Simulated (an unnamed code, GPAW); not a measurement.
# Polarisability and absorbance of two-dimensional Sn2SO (model structure), part 2 of 2

A sheet has no bulk dielectric constant, so the results for Sn2SO (model structure) are given per area. The cell was made here by substitution or stacking, whether or not such a phase is known. The cell is first relaxed with the unnamed code.

GPAW 26.7.0; DFT, PBE, plane-wave PAW (GPAW data sets), scalar-relativistic, RPA, optical limit.

So far: Set-up; Relaxation.

### Step 3. Ground state

The self-consistent density comes first; it also tells whether there is a gap, which decides the occupations and the need for a Drude term.

This step: DFT, PBE, plane-wave PAW (GPAW data sets), scalar-relativistic, ground state (GPAW 26.7.0).

The cell differs from the one that the last finished run ended in (c 29.230 → 18.925 Å).

Contents of gs.py:

```python
from ase import Atoms
from ase.dft.bandgap import bandgap
from gpaw import GPAW, PW, FermiDirac

atoms = Atoms(['Sn', 'Sn', 'S', 'O'],
              cell=[[4.75883142, 0.00000000, 0.00000000],
                    [0.00000000, 3.64044606, 0.00000000],
                    [0.00000000, 0.00000000, 18.92544000]],
              scaled_positions=[[0.88132196, 0.00000000, 0.57234998],
                                [0.51649877, 0.50000000, 0.42765002],
                                [0.13596949, 0.00000000, 0.45066931],
                                [0.66440977, 0.50000000, 0.53547356]],
              pbc=[True, True, False])
atoms.calc = GPAW(mode=PW(450), xc='PBE', kpts={'size': (5, 6, 1), 'gamma': True},
                  occupations=FermiDirac(0.05), maxiter=150, txt='gs.txt')
print('energy (eV)', atoms.get_potential_energy())
print('Fermi level (eV)', atoms.calc.get_fermi_level())
print('valence electrons', atoms.calc.get_number_of_electrons())
print('gap (eV)', bandgap(atoms.calc, output=None)[0])
print('direct gap (eV)', bandgap(atoms.calc, direct=True, output=None)[0])
atoms.calc.write('gs.gpw')
```

Started as:

```
$ OMP_NUM_THREADS=1 python gs.py
```

Numbers of over 12 decimals in the logs are rounded to 6 here.

The log of the run:

```text
__  _  _
 | _ |_)|_||  |
 |__||  | ||/\| - 26.7.0

Versions:
  Python: 3.12.14
  ASE:    3.29.0
  Numpy:  2.5.5
  Scipy:  1.18.1
  Libxc:  7.0.0

Input parameters:
  mode=PW(ecut=450.000000),
  kpts=MonkhorstPack(size=(5, 6, 1), gamma=True),
  maxiter=150,
  occupations=Occupations(name='fermi-dirac', width=0.05, fixmagmom=False),
  xc=XC(name='PBE')

Diagonalizing LCAO Hamiltonian
Converting LCAO to pw mode
   .-----------.
  /|           |
 * |           |
 | |           |
 | |           |
 | |           |
 | |           |
 | |           |
 | |           |
 | |           |
 | |           |
 | |           |
 | |      O Sn |
 | |           |
 | |    Sn     |
 | S           |
 | |           |
 | |           |
 | |           |
 | |           |
 | |           |
 | |           |
 | |           |
 | .-----------.
 |/           /
 *-----------*

Atoms  # Å, Bohr magnetons
|   | symbol |        x |        y |         z |    initial magnetic moments |
| 0 |     Sn | 4.194063 | 0.000000 | 10.831975 | ( 0.0000,  0.0000,  0.0000) |
| 1 |     Sn | 2.457931 | 1.820223 |  8.093465 | ( 0.0000,  0.0000,  0.0000) |
| 2 |      S | 0.647056 | 0.000000 |  8.529115 | ( 0.0000,  0.0000,  0.0000) |
| 3 |      O | 3.161814 | 1.820223 | 10.134073 | ( 0.0000,  0.0000,  0.0000) |

Unit cell  # Å
| periodic |        x |        y |         z |   lengths |    angles |
|      yes | 4.758831 | 0.000000 |  0.000000 |  4.758831 | 90.000000 |
|      yes | 0.000000 | 3.640446 |  0.000000 |  3.640446 | 90.000000 |
|       no | 0.000000 | 0.000000 | 18.925440 | 18.925440 | 90.000000 |

Number of symmetries: 2
Symmetry operations  # r_c * U_cc + t_c -> r_c
|   | kind |            matrix            |
| 0 |  E   |  1, 0, 0,  0, 1, 0,  0, 0, 1 |
| 1 |  σ   |  1, 0, 0,  0,-1, 0,  0, 0, 1 |

BZ-sampling:
  Number of BZ points: 30
  Number of IBZ points: 12

  Monkhorst-Pack size: [5, 6, 1]
  Monkhorst-Pack shift: [0.0, 0.083333, 0.0]

K-points  # in reciprocal-cell coordinates
|     |                                coordinates |     weight |
|   0 | (  0.00000000,   0.00000000,   0.00000000) | 0.03333333 |
|   1 | (  0.00000000,   0.16666667,   0.00000000) | 0.06666667 |
|   2 | (  0.00000000,   0.33333333,   0.00000000) | 0.06666667 |
|   3 | (  0.00000000,   0.50000000,   0.00000000) | 0.03333333 |
|   4 | (  0.20000000,   0.00000000,   0.00000000) | 0.06666667 |
|   5 | (  0.20000000,   0.16666667,   0.00000000) | 0.13333333 |
|   6 | (  0.20000000,   0.33333333,   0.00000000) | 0.13333333 |
|   7 | (  0.20000000,   0.50000000,   0.00000000) | 0.06666667 |
|   8 | (  0.40000000,   0.00000000,   0.00000000) | 0.06666667 |
|   9 | (  0.40000000,   0.16666667,   0.00000000) | 0.13333333 |
| ... |                                            |            |
|  11 | (  0.40000000,   0.50000000,   0.00000000) | 0.06666667 |

Plane wave coefficients: 7137
Cutoff: 450.000000 eV

Spin-components: 1 (collinear spins)
Bands:           26
Projectors:      22
Spin-degeneracy: 2
Datatype:        complex128

Parallelization:
  kpt:    1
  domain: 1
  band:   1

Density:
  Valence electrons: 40.0
  Components: 1
  Grid points: [24 18 96]
  Charge: 0.0  # |e|

Potential:
  Grid points: [24 18 96]

species:
  Sn:
    name:    Tin
    id:
    Z:       50.0
    valence: 14
    core:    36
    charge:  0.0  # [|e|]
    compensation charges:
      type: gauss
      rc: 0.38  # [Å]
      lmax: 2
    cutoffs:
      filter: 2.23  # [Å]
      core: 2.35  # [Å]
    projectors
    | kind |    occ | energy [eV] | rcut [Å] |
    |   5s |  2.000 |     -10.538 |    1.201 |
    |   5p |  2.000 |      -3.696 |    1.270 |
    |   4d | 10.000 |     -25.845 |    1.185 |
    |    s |        |      16.674 |    1.201 |
    |    p |        |      23.515 |    1.270 |
    |    d |        |       1.367 |    1.185 |

    Using partial waves for Sn as LCAO basis

  S:
    name:    Sulfur
    id:
    Z:       16.0
    valence: 6
    core:    10
    charge:  0.0  # [|e|]
    compensation charges:
      type: gauss
      rc: 0.24  # [Å]
      lmax: 2
    cutoffs:
      filter: 1.77  # [Å]
      core: 1.66  # [Å]
    projectors
    | kind |    occ | energy [eV] | rcut [Å] |
    |   3s |  2.000 |     -17.254 |    0.974 |
    |   3p |  4.000 |      -7.008 |    0.979 |
    |    s |        |       9.957 |    0.974 |
    |    p |        |      20.203 |    0.979 |
    |    d |        |       0.000 |    0.900 |

    Using partial waves for S as LCAO basis

  O:
    name:    Oxygen
    id:
    Z:       8.0
    valence: 6
    core:    2
    charge:  0.0  # [|e|]
    compensation charges:
      type: gauss
      rc: 0.21  # [Å]
      lmax: 2
    cutoffs:
      filter: 1.17  # [Å]
      core: 0.83  # [Å]
    projectors
    | kind |    occ | energy [eV] | rcut [Å] |
    |   2s |  2.000 |     -23.961 |    0.688 |
    |   2p |  4.000 |      -9.029 |    0.598 |
    |    s |        |       3.251 |    0.688 |
    |    p |        |      18.182 |    0.598 |
    |    d |        |       0.000 |    0.619 |

    Using partial waves for O as LCAO basis

Reference energy: -348919.858813  # eV

eigensolver:
  PPCG
  Converge bands: occupied
  niter=2

density mixing:
  MSR1-Mixer
  Pratt-step length: 0.05
  Maximum mixing coefficient: 0.75
  Old densities: 10
  SVD Regularization: 0.005
  Good broyden scale: 1.0
  Trust region scale: 1.0
  Backstep threshold: 4.0
  History deletion threshold: 6.0
  Fourier metric: weight=20.0, sigma=0.015

occupation numbers:
  Fermi-Dirac:
    width: 0.0500  # eV

poisson solver:
  ecut: 3600.000000  # eV

xc functional:
  name: PBE with 2 nearest neighbor stencil

convergence criteria:
- Maximum [total energy] change in last 3 cyles: 0.0005 eV / valence electron
- Maximum integral of absolute [dens]ity change: 0.0001 electrons / valence electron
- Maximum integral of absolute [eigenst]ate change: 4e-08 eV^2 / valence electron
maximum number of iterations: 150

SCF iterations
|iter     |      energy | eigst |  dens |
|iter:   1||  -21.473765 | +0.01 |       |
|iter:   2||  -20.825402 | -1.32 | -1.07 |
|iter:   3||  -19.402327 | -0.97 | -1.12 |
|iter:   4||  -19.374153 | -2.29 | -1.55 |
|iter:   5||  -19.369165 | -2.58 | -1.78 |
|iter:   6||  -19.365840c| -2.98 | -2.26 |
|iter:   7||  -19.365288c| -4.07 | -2.69 |
|iter:   8||  -19.365334c| -5.19 | -3.11 |
|iter:   9||  -19.365341c| -5.94 | -3.54 |
|iter:  10||  -19.365342c| -6.97 | -4.13c|
|iter:  11||  -19.365342c| -7.54c| -4.79c|

Converged in 11 steps
Energy contributions relative to reference atoms: (reference = -348919.858813)

Energy contributions:
  Kinetic:          22.001619
  Coulomb:         -22.286762
  Zero:             -0.028244
  External:          0.000000
  Xc:              -19.051954
  Entropy:          -0.000000
  Spinorbit:         0.000000
  ----------------------------
  Free energy:     -19.365342
  Extrapolated:    -19.365342

dipole moment: (2.927197, -23.974439, 0.048251)  # |e|*Ang

Fermi level: -1.575
Eigenvalues  # (at kpt = [0.000, 0.000, 0.000])
| band index |      eig [eV] | occ [0-2] |
|          0 |       -23.247 |     2.000 |
|        ... |               |           |
|         12 |        -9.237 |     2.000 |
|         13 |        -6.554 |     2.000 |
|         14 |        -6.211 |     2.000 |
|         15 |        -5.783 |     2.000 |
|         16 |        -5.188 |     2.000 |
|         17 |        -3.772 |     2.000 |
|         18 |        -3.315 |     2.000 |
|         19 |        -2.523 |     2.000 |
|         20 |        -0.046 |     0.000 |
|         21 |         0.830 |     0.000 |
|         22 |         1.755 |     0.000 |
|         23 |         2.267 |     0.000 |
|         24 |         2.696 |     0.000 |
|         25 |         2.908 |     0.000 |

Gap: 1.791 eV
Transition (v -> c):
  (s=0, k=0, n=19, [0.00, 0.00, 0.00]) -> (s=0, k=3, n=20, [0.00, 0.50, 0.00])
Direct/indirect transitions are different
Direct gap: 1.915 eV
Transition at: (s=0, k=3, n=19, [0.00, 0.50, 0.00])
vacuum-level: 2.679  # V

--- standard output ---
energy (eV) -19.365342
Fermi level (eV) -1.574962
valence electrons 40.0
gap (eV) 1.790526
direct gap (eV) 1.914686
```

Read-outs, printed or worked out from the files:

| Property | Result |
| --- | --- |
| energy | -19.37 eV |
| Fermi energy | -1.575 eV |
| gap on the k-mesh | 1.791 eV |
| direct gap on the mesh | 1.915 eV |
| electrons | 40 |

There is a gap, 1.79 eV on this mesh (points off the mesh can give less), so no carriers' term is needed.

### Step 4. Bands for the response

The response needs many more empty bands than the density does.

This step: DFT, PBE, plane-wave PAW (GPAW data sets), scalar-relativistic, bands at fixed density (GPAW 26.7.0).

Contents of nscf.py:

```python
from ase.dft.bandgap import bandgap
from gpaw import GPAW, FermiDirac

calc = GPAW('gs.gpw').fixed_density(kpts={'size': (12, 15, 1), 'gamma': True}, nbands=46, convergence={'bands': 40},
                                    occupations=FermiDirac(0.001), txt='nscf.txt')
print('gap (eV)', bandgap(calc, output=None)[0])
print('direct gap (eV)', bandgap(calc, direct=True, output=None)[0])
calc.write('full.gpw', mode='all')
```

Started as:

```
$ OMP_NUM_THREADS=1 python nscf.py
```

The log of the run:

```text
Diagonalizing LCAO Hamiltonian
Converting LCAO to pw mode
convergence criteria:
- Maximum integral of absolute [eigenst]ate change: 4e-08 eV^2 / valence electron
maximum number of iterations: 150

SCF iterations
|iter     |      energy | eigst |  dens |
|iter:   1||             | +2.88 |       |
|iter:   2||             | +1.51 |       |
|iter:   3||             | +0.88 |       |
|iter:   4||             | +0.03 |       |
|iter:   5||             | -0.88 |       |
|iter:   6||             | -1.65 |       |
|iter:   7||             | -2.43 |       |
|iter:   8||             | -3.10 |       |
|iter:   9||             | -3.83 |       |
|iter:  10||             | -4.49 |       |
|iter:  11||             | -5.20 |       |
|iter:  12||             | -5.87 |       |
|iter:  13||             | -6.56 |       |
|iter:  14||             | -7.15 |       |
|iter:  15||             | -7.56c|       |
SCF steps: 15
  __  _  _
 | _ |_)|_||  |
 |__||  | ||/\| - 26.7.0

Versions:
  Python: 3.12.14
  ASE:    3.29.0
  Numpy:  2.5.5
  Scipy:  1.18.1
  Libxc:  7.0.0

Input parameters:
  mode=PW(ecut=450.000000),
  convergence={'bands': 40},
  gpts=array([24, 18, 96]),
  kpts=MonkhorstPack(size=(12, 15, 1), gamma=True),
  maxiter=150,
  nbands=46,
  occupations=Occupations(name='fermi-dirac', width=0.001, fixmagmom=False),
  parallel={},
  xc=XC(name='PBE')

--- standard output ---
gap (eV) 1.804277
direct gap (eV) 1.931553
```

Read-outs, printed or worked out from the files:

* gap on the k-mesh: 1.804 eV
* direct gap on the mesh: 1.932 eV

### Step 5. Dielectric function, RPA

Transitions between filled and empty bands, summed over the zone, give the optical response, so mesh, band count and broadening shape it.

The induced potential is part of this response.

This step: DFT, PBE, plane-wave PAW (GPAW data sets), scalar-relativistic, RPA, optical limit (GPAW 26.7.0).

Contents of df.py:

```python
from gpaw.response.df import DielectricFunction

df = DielectricFunction('full.gpw', frequencies={'type': 'nonlinear', 'domega0': 0.03, 'omega2': 8},
                        ecut=50,
                        eta=0.15,
                        nbands=40,
                        truncation='2D',
                        txt='df.txt')
for direction in ['x', 'y', 'z']:
    df.get_polarizability(xc='RPA', direction=direction, filename=f'df_{direction}.csv')
```

Started as:

```
$ OMP_NUM_THREADS=1 python df.py
```

The log of the run:

```text
Using integrator: PointIntegrator
NonLinearFrequencyDescriptor(from 0.000 to 32.540 eV, 405 points)
Nonperiodic BCs:  [False False  True]
Using integrator: PointIntegrator
NonLinearFrequencyDescriptor(from 0.000 to 32.540 eV, 405 points)
Nonperiodic BCs:  [False False  True]

Calculating chi0 body with:
    Ground state adapter containing:
    Number of spins: 1
    Number of kpoints: 180
    Number of irreducible kpoints: 56
    Number of completely occupied states: 20
    Number of partially occupied states: 20

    Linear response parametrization:
    q_c: [0.0, 0.0, 0.0]
    Number of frequency points: 405
    Planewave cutoff: 50.0
    Number of bands: 40
    Number of planewaves: 257
    Broadening (eta): 0.15

Integrating chi0 body.

Symmetries of q_c:
    Direct symmetries (Uq -> q): 2
    Indirect symmetries (TUq -> q): 2
In total 4 allowed symmetries.

56 groups of equivalent kpoints. 68.888889% reduction.

Integral kind: spectral function

Calculating chi0 optical extensions with:
    Ground state adapter containing:
    Number of spins: 1
    Number of kpoints: 180
    Number of irreducible kpoints: 56
    Number of completely occupied states: 20
    Number of partially occupied states: 20

    Linear response parametrization:
    Number of frequency points: 405
    Planewave cutoff: 50.0
    Number of bands: 40
    Number of planewaves: 257
    Broadening (eta): 0.15
Integrating chi0 head and wings.

Symmetries of q_c:
    Direct symmetries (Uq -> q): 2
    Indirect symmetries (TUq -> q): 2
In total 4 allowed symmetries.

56 groups of equivalent kpoints. 68.888889% reduction.

Integral kind: spectral function wings
```

Numbers from this step:

- static polarisability along x: 2.527 Å
- strongest absorbance peak: 5.274 eV
- peak absorbance: 10.10 %

Values under the direct gap are tails of Lorentzian lines. Absorbance of the free sheet against photon energy; read off at these points:

| photon energy (eV) | E ∥ x (%) | E ∥ y (%) |
| --- | --- | --- |
| 0.000 | 0 | 0 |
| 0.250 | 0.00207 | 0.00240 |
| 0.500 | 0.00861 | 0.0100 |
| 0.750 | 0.0208 | 0.0245 |
| 1.000 | 0.0414 | 0.0497 |
| 1.250 | 0.0761 | 0.0951 |
| 1.500 | 0.140 | 0.191 |
| 1.750 | 0.288 | 0.493 |
| 2.000 | 0.824 | 1.49 |
| 2.250 | 1.97 | 2.00 |
| 2.500 | 2.68 | 2.46 |
| 2.750 | 3.54 | 3.30 |
| 3.000 | 4.62 | 4.84 |
| 3.250 | 5.21 | 6.43 |
| 3.500 | 7.52 | 6.54 |
| 3.750 | 8.66 | 7.75 |
| 4.000 | 7.71 | 7.66 |
| 4.250 | 8.79 | 9.36 |
| 4.334 | 9.37 | 9.31 |
| 4.500 | 8.83 | 8.69 |
| 4.750 | 8.44 | 8.52 |
| 5.000 | 8.56 | 10.7 |
| 5.250 | 10.0 | 11.5 |
| 5.500 | 8.72 | 14.0 |
| 5.750 | 7.00 | 12.3 |
| 6.000 | 6.43 | 10.9 |
| 6.250 | 6.86 | 9.65 |
| 6.500 | 6.55 | 8.62 |
| 6.750 | 6.29 | 8.71 |
| 7.000 | 6.74 | 7.39 |

The Im polarisability per area has structure finer than the step of the table below, so its rows give means over 0.25 eV, whole bins alone (the curve runs from 0 to 7.04 eV). Peaks (eV: height): E ∥ x 3.721: 4.00, 4.334: 3.76; E ∥ y 4.245: 3.83, 5.515: 4.70.

Values under the direct gap are tails of Lorentzian lines. The Im polarisability per area by photon energy; means over each step:

| photon energy (eV) | E ∥ x (Å) | E ∥ y (Å) | E ∥ z (Å) |
| --- | --- | --- | --- |
| 0.25 | 0.0130 | 0.0151 | 2.7e-4 |
| 0.50 | 0.0271 | 0.0316 | 5.4e-4 |
| 0.75 | 0.0438 | 0.0516 | 8.3e-4 |
| 1.00 | 0.0654 | 0.0787 | 0.00115 |
| 1.25 | 0.0965 | 0.121 | 0.00153 |
| 1.50 | 0.149 | 0.206 | 0.00201 |
| 1.75 | 0.268 | 0.474 | 0.00278 |
| 2.00 | 0.687 | 1.19 | 0.00475 |
| 2.25 | 1.37 | 1.44 | 0.00860 |
| 2.50 | 1.71 | 1.57 | 0.0113 |
| 2.75 | 2.11 | 1.95 | 0.0119 |
| 3.00 | 2.49 | 2.68 | 0.0138 |
| 3.25 | 2.74 | 3.29 | 0.0181 |
| 3.50 | 3.63 | 3.16 | 0.0274 |
| 3.75 | 3.93 | 3.44 | 0.0324 |
| 4.00 | 3.34 | 3.38 | 0.0299 |
| 4.25 | 3.52 | 3.77 | 0.0359 |
| 4.50 | 3.41 | 3.34 | 0.0515 |
| 4.75 | 3.06 | 3.14 | 0.0728 |
| 5.00 | 2.99 | 3.73 | 0.0800 |
| 5.25 | 3.28 | 3.98 | 0.0922 |
| 5.50 | 2.75 | 4.58 | 0.107 |
| 5.75 | 2.08 | 3.87 | 0.114 |
| 6.00 | 1.82 | 3.20 | 0.106 |
| 6.25 | 1.83 | 2.70 | 0.105 |
| 6.50 | 1.68 | 2.31 | 0.118 |
| 6.75 | 1.58 | 2.20 | 0.141 |

The Re polarisability per area by photon energy:

| photon energy (eV) | E ∥ x (Å) | E ∥ y (Å) | E ∥ z (Å) |
| --- | --- | --- | --- |
| 0.00 | 2.53 | 2.84 | 0.381 |
| 0.25 | 2.54 | 2.86 | 0.381 |
| 0.50 | 2.57 | 2.89 | 0.382 |
| 0.75 | 2.63 | 2.96 | 0.383 |
| 1.00 | 2.72 | 3.06 | 0.385 |
| 1.25 | 2.85 | 3.22 | 0.387 |
| 1.50 | 3.04 | 3.47 | 0.390 |
| 1.75 | 3.34 | 3.86 | 0.394 |
| 2.00 | 3.80 | 4.04 | 0.399 |
| 2.25 | 3.67 | 3.50 | 0.402 |
| 2.50 | 3.57 | 3.75 | 0.405 |
| 2.75 | 3.50 | 3.85 | 0.409 |
| 3.00 | 3.11 | 3.94 | 0.415 |
| 3.25 | 3.24 | 2.99 | 0.424 |
| 3.50 | 2.83 | 2.59 | 0.429 |
| 3.75 | 1.76 | 2.52 | 0.429 |
| 4.00 | 1.08 | 2.16 | 0.436 |
| 4.25 | 1.33 | 1.63 | 0.451 |
| 4.50 | 0.432 | 1.08 | 0.466 |
| 4.75 | 0.281 | 1.43 | 0.462 |
| 5.00 | 0.314 | 1.41 | 0.462 |
| 5.25 | -0.151 | 1.00 | 0.465 |
| 5.50 | -0.878 | 0.168 | 0.463 |
| 5.75 | -0.903 | -1.11 | 0.446 |
| 6.00 | -0.539 | -1.06 | 0.447 |
| 6.25 | -0.551 | -1.37 | 0.461 |
| 6.50 | -0.580 | -1.10 | 0.476 |
| 6.75 | -0.462 | -1.22 | 0.477 |
| 7.00 | -0.498 | -1.27 | 0.469 |

### Step 6. Results

* static polarisability along x: 2.53 Å
* strongest absorbance peak: 5.27 eV
* peak absorbance: 10.1 %

**Reading.** At this level (PBE, RPA) the Sn2SO sheet has a static in-plane polarisability of 2.53 Å and absorbs 2.0 % of green light at normal incidence (E ∥ x). In the base run the highest peak of the absorbance is 10.1 % of normally incident light, at 5.27 eV (E ∥ x, up to 7 eV). On the mesh the gap is 1.80 eV and the least direct gap 1.93 eV, so on this mesh the band edges lie at different points. Excitons and phonon-assisted transitions are missing; PBE gaps are as a rule too small, which pulls the onset down and the polarisability up. Spin-orbit coupling is left out although heavy atoms are present. The sum runs over mesh points, so small or evenly spaced maxima can still be ripples of the mesh. The curves end at 7 eV, about where the summed bands run out. GPAW gives the polarisability directly, with the Coulomb interaction cut off across the sheet. In this version of GPAW the matrix elements of the optical limit are incomplete, which can lower ε − 1 by up to a tenth where first-row anions or d states rule, and shift it by more in d metals. Besides steps told in other documents, this task had 2 steps that the program refused or didn't finish and 2 runs with a known fault of program or setting; those not told in a step above aren't shown.

[Machine, clock and banner lines and Python warnings are left out of the logs.]

[Logs are printed without paths, hosts, clocks, repeated set-up lines and the standing remarks that a program may print on its own settings, such as how far it seeks lower states.]

[Hosts, paths, dates, database ids (printed as entryN), source tags and the programs' standing remarks are cut or masked in the printed files.]
